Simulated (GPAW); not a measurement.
# CeAl4Si2Rh: moments or none

Aim: find out whether CeAl4Si2Rh carries moments when they start parallel, and what they gain.

Method: PBE with U = 6 eV on Ce f; plane waves with GPAW's PAW setups, scalar-relativistic, in GPAW 26.7.0.

**1. Starting point**

It takes space group P4/mmm (No. 123, tetragonal). The conventional cell has a = 4.245 Å, b = 4.245 Å, c = 7.907 Å, α = 90.00°, β = 90.00°, γ = 90.00°. Ce has 8 Si at 3.21 Å and 8 Al at 3.36 Å nearest. Al has 2 Rh at 2.52 Å and 2 Si at 2.58 Å and 5 Al at 2.70 to 3.00 Å and 2 Ce at 3.36 Å nearest. Si has 1 Si at 2.28 Å and 4 Al at 2.58 Å and 4 Ce at 3.21 Å nearest. Rh has 8 Al at 2.52 Å nearest. Farther neighbours are not listed.

The cell comes from a database of computed structures and need not be the stable phase.

**2. Order 1, typed as ferro +**

Parallel moments need no larger cell; this start tests for a ferromagnetic state only. A Hubbard term is added for the open shell, at a value in common use.

Contents of order1.py:

```python
import json
import numpy as np
from ase import Atoms
from ase.parallel import paropen, parprint
from gpaw import GPAW

atoms = Atoms(['Ce', 'Al', 'Al', 'Al', 'Al', 'Si', 'Si', 'Rh'],
    cell=[[4.245376, 0.0, 0.0],
         [0.0, 4.245376, 0.0],
         [0.0, 0.0, 7.90682]],
    scaled_positions=[[0.0, 0.0, 0.5],
         [0.0, 0.5, 0.829271],
         [0.5, 0.0, 0.829271],
         [0.0, 0.5, 0.170729],
         [0.5, 0.0, 0.170729],
         [0.5, 0.5, 0.64407],
         [0.5, 0.5, 0.35593],
         [0.0, 0.0, 0.0]],
    pbc=True,
    magmoms=[1.0, 0.0, 0.0, 0.0, 0.0, 0.0, 0.0, 0.0])
atoms.calc = GPAW(mode={'name': 'pw', 'ecut': 700},
    xc='PBE',
    kpts={'size': (10, 10, 6), 'gamma': True},
    occupations={'name': 'fermi-dirac', 'width': 0.1},
    convergence={'density': 1e-05, 'energy': 1e-05},
    maxiter=200,
    setups={'Ce': ':f,6.0'},
    txt='order1.txt')
e = atoms.get_potential_energy(force_consistent=True)
res = {'free_energy': e, 'energy_sigma0': atoms.get_potential_energy(), 'fermi_energy': atoms.calc.get_fermi_level()}
res['moments'] = atoms.get_magnetic_moments().tolist()
res['total'] = atoms.get_magnetic_moment()
parprint('site moments (muB):', np.round(res['moments'], 3))
parprint(f"total moment: {res['total']:.3f} muB")
parprint(f'free energy: {e:.6f} eV')
atoms.calc.write('order1.gpw')
with paropen('results.json', 'w') as f:
    json.dump(res, f)
```

Run with:

```
OMP_NUM_THREADS=1 mpirun -n 2 gpaw python order1.py > order1.log
```

Numbers of over 12 decimals in the logs are rounded to 6 here.

The log of the run:

```text
site moments (muB): [ 0.882  0.003  0.003  0.003  0.003 -0.003 -0.003 -0.009]
total moment: 1.056 muB
free energy: -41.568298 eV

--- order1.txt ---
Input parameters:
  mode=PW(ecut=700),
  convergence={'density': 1e-05, 'energy': 1e-05},
  kpts=MonkhorstPack(size=(10, 10, 6), gamma=True),
  maxiter=200,
  occupations=Occupations(name='fermi-dirac', width=0.1),
  setups={'Ce': ':f,6.0'},
  xc=XC(name='PBE')

Diagonalizing LCAO Hamiltonian
Converting LCAO to pw mode
    .---------.
   /|         |
  / |         |
 *Al|         |
 |  |         |
 |  | Ali     |
 |  |         |
 |  |         |
 Ce |  Si     |
 |  |         |
 |Al.---------.
 | /  Al     /
 |/         /
 Rh--------*

Atoms  # Å, Bohr magnetons
|   | symbol |        x |        y |        z |    initial magnetic moments |
|---|--------|----------|----------|----------|-----------------------------|
| 0 |     Ce | 0.000000 | 0.000000 | 3.953410 | ( 0.0000,  0.0000,  1.0000) |
| 1 |     Al | 0.000000 | 2.122688 | 6.556897 | ( 0.0000,  0.0000,  0.0000) |
| 2 |     Al | 2.122688 | 0.000000 | 6.556897 | ( 0.0000,  0.0000,  0.0000) |
| 3 |     Al | 0.000000 | 2.122688 | 1.349923 | ( 0.0000,  0.0000,  0.0000) |
| 4 |     Al | 2.122688 | 0.000000 | 1.349923 | ( 0.0000,  0.0000,  0.0000) |
| 5 |     Si | 2.122688 | 2.122688 | 5.092546 | ( 0.0000,  0.0000,  0.0000) |
| 6 |     Si | 2.122688 | 2.122688 | 2.814274 | ( 0.0000,  0.0000,  0.0000) |
| 7 |     Rh | 0.000000 | 0.000000 | 0.000000 | ( 0.0000,  0.0000,  0.0000) |

Unit cell  # Å
| periodic |        x |        y |        z |  lengths |    angles |
|----------|----------|----------|----------|----------|-----------|
|      yes | 4.245376 | 0.000000 | 0.000000 | 4.245376 | 90.000000 |
|      yes | 0.000000 | 4.245376 | 0.000000 | 4.245376 | 90.000000 |
|      yes | 0.000000 | 0.000000 | 7.906820 | 7.906820 | 90.000000 |

Number of symmetries: 16

BZ-sampling:
  Number of BZ points: 600
  Number of IBZ points: 84

  Monkhorst-Pack size: [10, 10, 6]
  Monkhorst-Pack shift: [0.05, 0.05, 0.083333]

K-points  # in reciprocal-cell coordinates
|     |                                coordinates |     weight |
|-----|--------------------------------------------|------------|
|   0 | (  0.00000000,   0.00000000,   0.00000000) | 0.00166667 |
|   1 | (  0.00000000,   0.00000000,   0.16666667) | 0.00333333 |
|   2 | (  0.00000000,   0.00000000,   0.33333333) | 0.00333333 |
|   3 | (  0.00000000,   0.00000000,   0.50000000) | 0.00166667 |
|   4 | (  0.10000000,   0.00000000,   0.00000000) | 0.00666667 |
|   5 | (  0.10000000,   0.00000000,   0.16666667) | 0.01333333 |
|   6 | (  0.10000000,   0.00000000,   0.33333333) | 0.01333333 |
|   7 | (  0.10000000,   0.00000000,   0.50000000) | 0.00666667 |
|   8 | (  0.10000000,   0.10000000,   0.00000000) | 0.00666667 |
|   9 | (  0.10000000,   0.10000000,   0.16666667) | 0.01333333 |
| ... |                                            |            |
|  83 | (  0.50000000,   0.50000000,   0.50000000) | 0.00166667 |

Plane wave coefficients: 6032
Cutoff: 700.0 eV

Spin-components: 2 (collinear spins)
Bands:           33
Projectors:      44
Spin-degeneracy: 1
Datatype:        complex128

Parallelization:
  kpt:    2
  domain: 1
  band:   1

Density:
  Valence electrons: 47.0
  Components: 2
  Grid points: [27 27 49]
  Charge: 0.0  # |e|

Potential:
  Grid points: [27 27 49]

species:
  Ce:
    name:    Cerium
    Z:       58.0
    valence: 12
    core:    46
    charge:  0.0  # [|e|]
    Hubbard: {U: 6.0,  # eV
              l: 3,
              scale: True}
    compensation charges:
      type: gauss
      rc: 0.35  # [Å]
      lmax: 2
    cutoffs:
      filter: 1.17  # [Å]
      core: 2.14  # [Å]
    projectors
    | kind |    occ | energy [eV] | rcut [Å] |
    |------|--------|-------------|----------|
    |   5s |  2.000 |     -40.589 |    1.164 |
    |   6s |  2.000 |      -3.745 |    1.164 |
    |   5p |  6.000 |     -23.225 |    1.164 |
    |   6p |  0.000 |      -1.348 |    1.164 |
    |   5d |  1.000 |      -3.058 |    1.164 |
    |   4f |  1.000 |      -5.376 |    1.164 |
    |    d |        |      24.153 |    1.164 |
    |    f |        |      21.835 |    1.164 |

    Using partial waves for Ce as LCAO basis

  Al:
    name:    Aluminium
    Z:       13.0
    valence: 3
    core:    10
    charge:  0.0  # [|e|]
    compensation charges:
      type: gauss
      rc: 0.34  # [Å]
      lmax: 2
    cutoffs:
      filter: 1.91  # [Å]
      core: 2.36  # [Å]
    projectors
    | kind |    occ | energy [eV] | rcut [Å] |
    |------|--------|-------------|----------|
    |   3s |  2.000 |      -7.753 |    1.085 |
    |   3p |  1.000 |      -2.712 |    1.085 |
    |    s |        |      19.459 |    1.085 |
    |    p |        |      24.499 |    1.085 |
    |    d |        |       0.000 |    1.085 |

    Using partial waves for Al as LCAO basis

  Si:
    name:    Silicon
    Z:       14.0
    valence: 4
    core:    10
    charge:  0.0  # [|e|]
    compensation charges:
      type: gauss
      rc: 0.33  # [Å]
      lmax: 2
    cutoffs:
      filter: 1.86  # [Å]
      core: 2.06  # [Å]
    projectors
    | kind |    occ | energy [eV] | rcut [Å] |
    |------|--------|-------------|----------|
    |   3s |  2.000 |     -10.812 |    1.058 |
    |   3p |  2.000 |      -4.081 |    1.058 |
    |    s |        |      16.399 |    1.058 |
    |    p |        |      23.130 |    1.058 |
    |    d |        |       0.000 |    1.058 |

    Using partial waves for Si as LCAO basis

  Rh:
    name:    Rhodium
    Z:       45.0
    valence: 15
    core:    30
    charge:  0.0  # [|e|]
    compensation charges:
      type: gauss
      rc: 0.38  # [Å]
      lmax: 2
    cutoffs:
      filter: 2.48  # [Å]
      core: 2.35  # [Å]
    projectors
    | kind |    occ | energy [eV] | rcut [Å] |
    |------|--------|-------------|----------|
    |   5s |  1.000 |      -4.297 |    1.270 |
    |   4p |  6.000 |     -50.429 |    1.381 |
    |   5p |  0.000 |      -0.852 |    1.381 |
    |   4d |  8.000 |      -5.942 |    1.244 |
    |    s |        |      22.915 |    1.270 |
    |    d |        |      21.270 |    1.244 |

    Using partial waves for Rh as LCAO basis

Reference energy: -413425.351225  # eV

eigensolver:
  PPCG
  Converge bands: occupied
  niter=2

density mixing:
  MSR1-Mixer
  Pratt-step length: 0.05
  Maximum mixing coefficient: 0.75
  Old densities: 10
  SVD Regularization: 0.005
  Good broyden scale: 1.0
  Trust region scale: 1.0
  Backstep threshold: 4.0
  History deletion threshold: 6.0
  Fourier metric: weight=20.0, sigma=0.015

occupation numbers:
  Fermi-Dirac:
    width: 0.1000  # eV

poisson solver:
  ecut: 5600.0  # eV

xc functional:
  name: PBE with 2 nearest neighbor stencil

convergence criteria:
- Maximum integral of absolute [dens]ity change: 1e-05 electrons / valence electron
- Maximum [total energy] change in last 3 cyles: 1e-05 eV / valence electron
- Maximum integral of absolute [eigenst]ate change: 4e-08 eV^2 / valence electron
maximum number of iterations: 200

SCF iterations
|iter     |      energy | eigst |  dens |  magmom |
|---------|-------------|-------|-------|---------|
|iter:   1|  -43.777412 | +0.21 |       |  +0.9969|
|iter:   2|  -42.223123 | -0.58 | -0.69 |  +1.1123|
|iter:   3|  -41.761485 | -1.56 | -0.93 |  +1.0768|
|iter:   4|  -42.075963 | -1.04 | -0.98 |  +0.9509|
|iter:   5|  -41.251747 | -1.58 | -0.90 |  +0.9404|
|iter:   6|  -41.212763 | -2.23 | -1.27 |  +0.8284|
|iter:   7|  -41.247369 | -2.34 | -1.52 |  +0.7115|
|iter:   8|  -41.274021 | -2.93 | -1.92 |  +0.6689|
|iter:   9|  -41.392639 | -2.71 | -2.00 |  +0.6472|
|iter:  10|  -41.564814 | -2.97 | -1.60 |  +0.6737|
[... 14 iterations left out ...]
|iter:  25|  -41.489023 | -4.68 | -3.44 |  +1.0472|
|iter:  26|  -41.489236c| -4.60 | -3.36 |  +1.0543|
|iter:  27|  -41.489274c| -5.08 | -3.62 |  +1.0550|
|iter:  28|  -41.489297c| -5.10 | -3.95 |  +1.0571|
|iter:  29|  -41.489299c| -6.32 | -3.87 |  +1.0570|
|iter:  30|  -41.489279c| -6.70 | -3.86 |  +1.0561|
|iter:  31|  -41.489259c| -6.78 | -4.24 |  +1.0554|
|iter:  32|  -41.489264c| -6.90 | -4.58 |  +1.0558|
|iter:  33|  -41.489260c| -7.74c| -4.66 |  +1.0557|
|iter:  34|  -41.489260c| -7.93c| -5.63c|  +1.0557|

Converged in 34 steps
Energy contributions relative to reference atoms: (reference = -413425.351225)

Energy contributions:
  Kinetic:          29.703912
  Coulomb:         -21.289306
  Zero:              0.000482
  External:          0.000000
  Xc:              -49.825310
  Entropy:          -0.158075
  Spinorbit:         0.000000
  ----------------------------
  Free energy:     -41.568298
  Extrapolated:    -41.489260

dipole moment: (-54.471369, -54.471369, -23.894523)  # |e|*Ang

Total magnetic moment: (0.000000, 0.000000, 1.055720)

Local magnetic moments
|        x |        y |         z |
|----------|----------|-----------|
| 0.000000 | 0.000000 |  0.882039 |  # Ce   0
| 0.000000 | 0.000000 |  0.002571 |  # Al   1
| 0.000000 | 0.000000 |  0.002571 |  # Al   2
| 0.000000 | 0.000000 |  0.002571 |  # Al   3
| 0.000000 | 0.000000 |  0.002571 |  # Al   4
| 0.000000 | 0.000000 | -0.002988 |  # Si   5
| 0.000000 | 0.000000 | -0.002988 |  # Si   6
| 0.000000 | 0.000000 | -0.008783 |  # Rh   7

Fermi level: 8.780
Eigenvalues  # (at kpt = [0.000, 0.000, 0.000])
| band index |      eig [eV] | occ [0-1] |      eig [eV] | occ [0-1] |
|------------|---------------|-----------|---------------|-----------|
|          0 |       -37.752 |     1.000 |       -37.755 |     1.000 |
|        ... |               |           |               |           |
|         16 |         6.164 |     1.000 |         6.161 |     1.000 |
|         17 |         6.479 |     1.000 |         6.555 |     1.000 |
|         18 |         6.641 |     1.000 |         6.642 |     1.000 |
|         19 |         6.790 |     1.000 |         6.795 |     1.000 |
|         20 |         7.215 |     1.000 |         7.241 |     1.000 |
|         21 |         7.215 |     1.000 |         7.241 |     1.000 |
|         22 |         8.259 |     0.995 |         8.323 |     0.990 |
|         23 |         8.343 |     0.987 |         9.007 |     0.093 |
|         24 |         8.343 |     0.987 |         9.007 |     0.093 |
|         25 |         9.205 |     0.014 |         9.282 |     0.007 |
|         26 |         9.600 |     0.000 |        10.386 |     0.000 |
|         27 |         9.600 |     0.000 |        11.432 |     0.000 |
|         28 |        10.310 |     0.000 |        11.574 |     0.000 |
|         29 |        11.181 |     0.000 |        11.789 |     0.000 |
|         30 |        11.432 |     0.000 |        11.992 |     0.000 |
|         31 |        11.440 |     0.000 |        11.992 |     0.000 |
|         32 |        11.861 |     0.000 |        12.451 |     0.000 |

No gap
No difference between direct/indirect transitions
```

It took 9.2 min on 2 MPI ranks of Intel Xeon 6975P-C (Granite Rapids), shared host; peak memory 1.4 GiB.

Spin moment in the augmentation sphere by atom:

```tsv
atom	spin moment in the augmentation sphere (μB)
Ce1	0.882
Al2	0.003
Al3	0.003
Al4	0.003
Al5	0.003
Si6	-0.003
Si7	-0.003
Rh8	-0.009
```

Numbers from this step:

```
magnetization : 1.056 μB
final state   : ferromagnetic
```

After 34 cycles the largest moment stands at 0.882 μB.

**3. Order 2, typed as no spin polarisation**

A run without seeds gives the energy of the state without moments.

nospin.py is the script of step 2 with these lines changed:

```diff
@@ -18,4 +18,3 @@
          [0.0, 0.0, 0.0]],
-    pbc=True,
-    magmoms=[1.0, 0.0, 0.0, 0.0, 0.0, 0.0, 0.0, 0.0])
+    pbc=True)
 atoms.calc = GPAW(mode={'name': 'pw', 'ecut': 700},
@@ -27,11 +26,7 @@
     setups={'Ce': ':f,6.0'},
-    txt='order1.txt')
+    txt='nospin.txt')
 e = atoms.get_potential_energy(force_consistent=True)
 res = {'free_energy': e, 'energy_sigma0': atoms.get_potential_energy(), 'fermi_energy': atoms.calc.get_fermi_level()}
-res['moments'] = atoms.get_magnetic_moments().tolist()
-res['total'] = atoms.get_magnetic_moment()
-parprint('site moments (muB):', np.round(res['moments'], 3))
-parprint(f"total moment: {res['total']:.3f} muB")
 parprint(f'free energy: {e:.6f} eV')
-atoms.calc.write('order1.gpw')
+atoms.calc.write('nospin.gpw')
 with paropen('results.json', 'w') as f:
```

Run with:

```
OMP_NUM_THREADS=1 mpirun -n 2 gpaw python nospin.py > nospin.log
```

The log of the run:

```text
free energy: -41.287648 eV

--- nospin.txt ---
Input parameters:
  mode=PW(ecut=700),
  convergence={'density': 1e-05, 'energy': 1e-05},
  kpts=MonkhorstPack(size=(10, 10, 6), gamma=True),
  maxiter=200,
  occupations=Occupations(name='fermi-dirac', width=0.1),
  setups={'Ce': ':f,6.0'},
  xc=XC(name='PBE')

Diagonalizing LCAO Hamiltonian
Converting LCAO to pw mode
    .---------.
   /|         |
  / |         |
 *Al|         |
 |  |         |
 |  | Ali     |
 |  |         |
 |  |         |
 Ce |  Si     |
 |  |         |
 |Al.---------.
 | /  Al     /
 |/         /
 Rh--------*

Atoms  # Å, Bohr magnetons
|   | symbol |        x |        y |        z |    initial magnetic moments |
|---|--------|----------|----------|----------|-----------------------------|
| 0 |     Ce | 0.000000 | 0.000000 | 3.953410 | ( 0.0000,  0.0000,  0.0000) |
| 1 |     Al | 0.000000 | 2.122688 | 6.556897 | ( 0.0000,  0.0000,  0.0000) |
| 2 |     Al | 2.122688 | 0.000000 | 6.556897 | ( 0.0000,  0.0000,  0.0000) |
| 3 |     Al | 0.000000 | 2.122688 | 1.349923 | ( 0.0000,  0.0000,  0.0000) |
| 4 |     Al | 2.122688 | 0.000000 | 1.349923 | ( 0.0000,  0.0000,  0.0000) |
| 5 |     Si | 2.122688 | 2.122688 | 5.092546 | ( 0.0000,  0.0000,  0.0000) |
| 6 |     Si | 2.122688 | 2.122688 | 2.814274 | ( 0.0000,  0.0000,  0.0000) |
| 7 |     Rh | 0.000000 | 0.000000 | 0.000000 | ( 0.0000,  0.0000,  0.0000) |

Unit cell  # Å
| periodic |        x |        y |        z |  lengths |    angles |
|----------|----------|----------|----------|----------|-----------|
|      yes | 4.245376 | 0.000000 | 0.000000 | 4.245376 | 90.000000 |
|      yes | 0.000000 | 4.245376 | 0.000000 | 4.245376 | 90.000000 |
|      yes | 0.000000 | 0.000000 | 7.906820 | 7.906820 | 90.000000 |

Number of symmetries: 16

BZ-sampling:
  Number of BZ points: 600
  Number of IBZ points: 84

  Monkhorst-Pack size: [10, 10, 6]
  Monkhorst-Pack shift: [0.05, 0.05, 0.083333]

Plane wave coefficients: 6032
Cutoff: 700.0 eV

Spin-components: 1 (collinear spins)
Bands:           33
Projectors:      44
Spin-degeneracy: 2
Datatype:        complex128

Parallelization:
  kpt:    2
  domain: 1
  band:   1

Density:
  Valence electrons: 47.0
  Components: 1
  Grid points: [27 27 49]
  Charge: 0.0  # |e|

Potential:
  Grid points: [27 27 49]

[... setups left out ...]
Reference energy: -413425.351225  # eV

eigensolver:
  PPCG
  Converge bands: occupied
  niter=2

density mixing:
  MSR1-Mixer
  Pratt-step length: 0.05
  Maximum mixing coefficient: 0.75
  Old densities: 10
  SVD Regularization: 0.005
  Good broyden scale: 1.0
  Trust region scale: 1.0
  Backstep threshold: 4.0
  History deletion threshold: 6.0
  Fourier metric: weight=20.0, sigma=0.015

occupation numbers:
  Fermi-Dirac:
    width: 0.1000  # eV

poisson solver:
  ecut: 5600.0  # eV

xc functional:
  name: PBE with 2 nearest neighbor stencil

convergence criteria:
- Maximum integral of absolute [dens]ity change: 1e-05 electrons / valence electron
- Maximum [total energy] change in last 3 cyles: 1e-05 eV / valence electron
- Maximum integral of absolute [eigenst]ate change: 4e-08 eV^2 / valence electron
maximum number of iterations: 200

SCF iterations
|iter     |      energy | eigst |  dens |
|---------|-------------|-------|-------|
|iter:   1|  -45.167254 | +0.77 |       |
|iter:   2|  -43.948059 | -1.00 | -0.93 |
|iter:   3|  -46.099661 | +0.29 | -0.98 |
|iter:   4|  -41.681868 | -0.09 | -0.79 |
|iter:   5|  -41.248855 | -1.02 | -1.31 |
|iter:   6|  -41.211007 | -2.00 | -1.48 |
|iter:   7|  -41.243469 | -2.47 | -1.67 |
|iter:   8|  -41.232030 | -2.20 | -1.79 |
|iter:   9|  -41.218823 | -3.00 | -2.17 |
|iter:  10|  -41.216407 | -3.66 | -2.47 |
|iter:  11|  -41.217311 | -4.81 | -3.19 |
|iter:  12|  -41.217568 | -5.26 | -3.62 |
|iter:  13|  -41.217779c| -4.85 | -3.88 |
|iter:  14|  -41.218003c| -5.47 | -3.69 |
|iter:  15|  -41.217963c| -5.67 | -4.29 |
|iter:  16|  -41.217959c| -5.95 | -4.37 |
|iter:  17|  -41.217918c| -6.43 | -4.88 |
|iter:  18|  -41.217912c| -7.11 | -5.21c|
|iter:  19|  -41.217901c| -7.63c| -5.31c|

Converged in 19 steps
Energy contributions relative to reference atoms: (reference = -413425.351225)

Energy contributions:
  Kinetic:          -6.270387
  Coulomb:           8.427483
  Zero:              1.269687
  External:          0.000000
  Xc:              -44.574939
  Entropy:          -0.139493
  Spinorbit:         0.000000
  ----------------------------
  Free energy:     -41.287648
  Extrapolated:    -41.217901

dipole moment: (-55.014300, -55.014300, -23.894852)  # |e|*Ang

Fermi level: 8.873
Eigenvalues  # (at kpt = [0.000, 0.000, 0.000])
| band index |      eig [eV] | occ [0-2] |
|------------|---------------|-----------|
|          0 |       -37.761 |     2.000 |
|        ... |               |           |
|         17 |         6.450 |     2.000 |
|         18 |         6.658 |     2.000 |
|         19 |         6.780 |     2.000 |
|         20 |         7.199 |     2.000 |
|         21 |         7.199 |     2.000 |
|         22 |         8.106 |     1.999 |
|         23 |         8.629 |     1.840 |
|         24 |         8.629 |     1.840 |
|         25 |         9.186 |     0.084 |
|         26 |         9.561 |     0.002 |
|         27 |         9.631 |     0.001 |
|         28 |         9.714 |     0.000 |
|         29 |         9.714 |     0.000 |
|         30 |        10.060 |     0.000 |
|         31 |        10.118 |     0.000 |
|         32 |        11.251 |     0.000 |

No gap
No difference between direct/indirect transitions
```

Elapsed: 2.8 min, on 2 MPI ranks; peak memory 1 GiB; 5.6 min of CPU time.

Read from the output:

- final state: non-magnetic (no spin polarisation)

It lies 281 meV a seeded atom over the first start.

**4. Energies of the orders**

These are free energies at a smearing of 0.1 eV, so its entropy term is in the differences. They are divided by the number of seeded atoms, so that cells of unlike size compare.

Orders:

```tsv
start	final state	typed order kept	energy over the lowest (meV a seeded atom)	largest site moment (μB)	net moment (μB a primitive cell)	mesh matched	CPU time (s)
ferro +	ferromagnetic	yes	0	0.882	1.056	yes	1109
no spin polarisation	non-magnetic	-	280.6	0	0	yes	333.3
```

**5. Results**

| Item | Value |
| --- | --- |
| lower run | with moments |
| largest site moment | 0.882 μB |
| run without spin seeds, over the lowest | 281 meV a seeded atom |

**Reading.** The crystal holds moments, up to 0.882 μB, and gains 281 meV a seeded atom by them. Under a U a spinless open shell is left with part-filled orbitals, which the U penalises, so its energy is no clean measure of what the moments gain. No antiferromagnetic order was tried, so the session says nothing on how the moments order. Open f shells have many stationary orbital fillings, so the state need not be the lowest, and spin-only moments miss the orbital part.

[Logs and program files are shortened in this print: banners, set-up blocks, solver, clock and traceback lines can be left out without a mark of their own.]

[Logs are printed without paths, hosts, clocks, repeated set-up lines and the standing remarks that a program may print on its own settings, such as how far it seeks lower states.]

[Hosts, paths, dates, database ids (printed as entryN), source tags and the programs' standing remarks are cut or masked in the printed files.]

[Where a cell is said to come from a database of computed structures, the database is the Materials Project.]
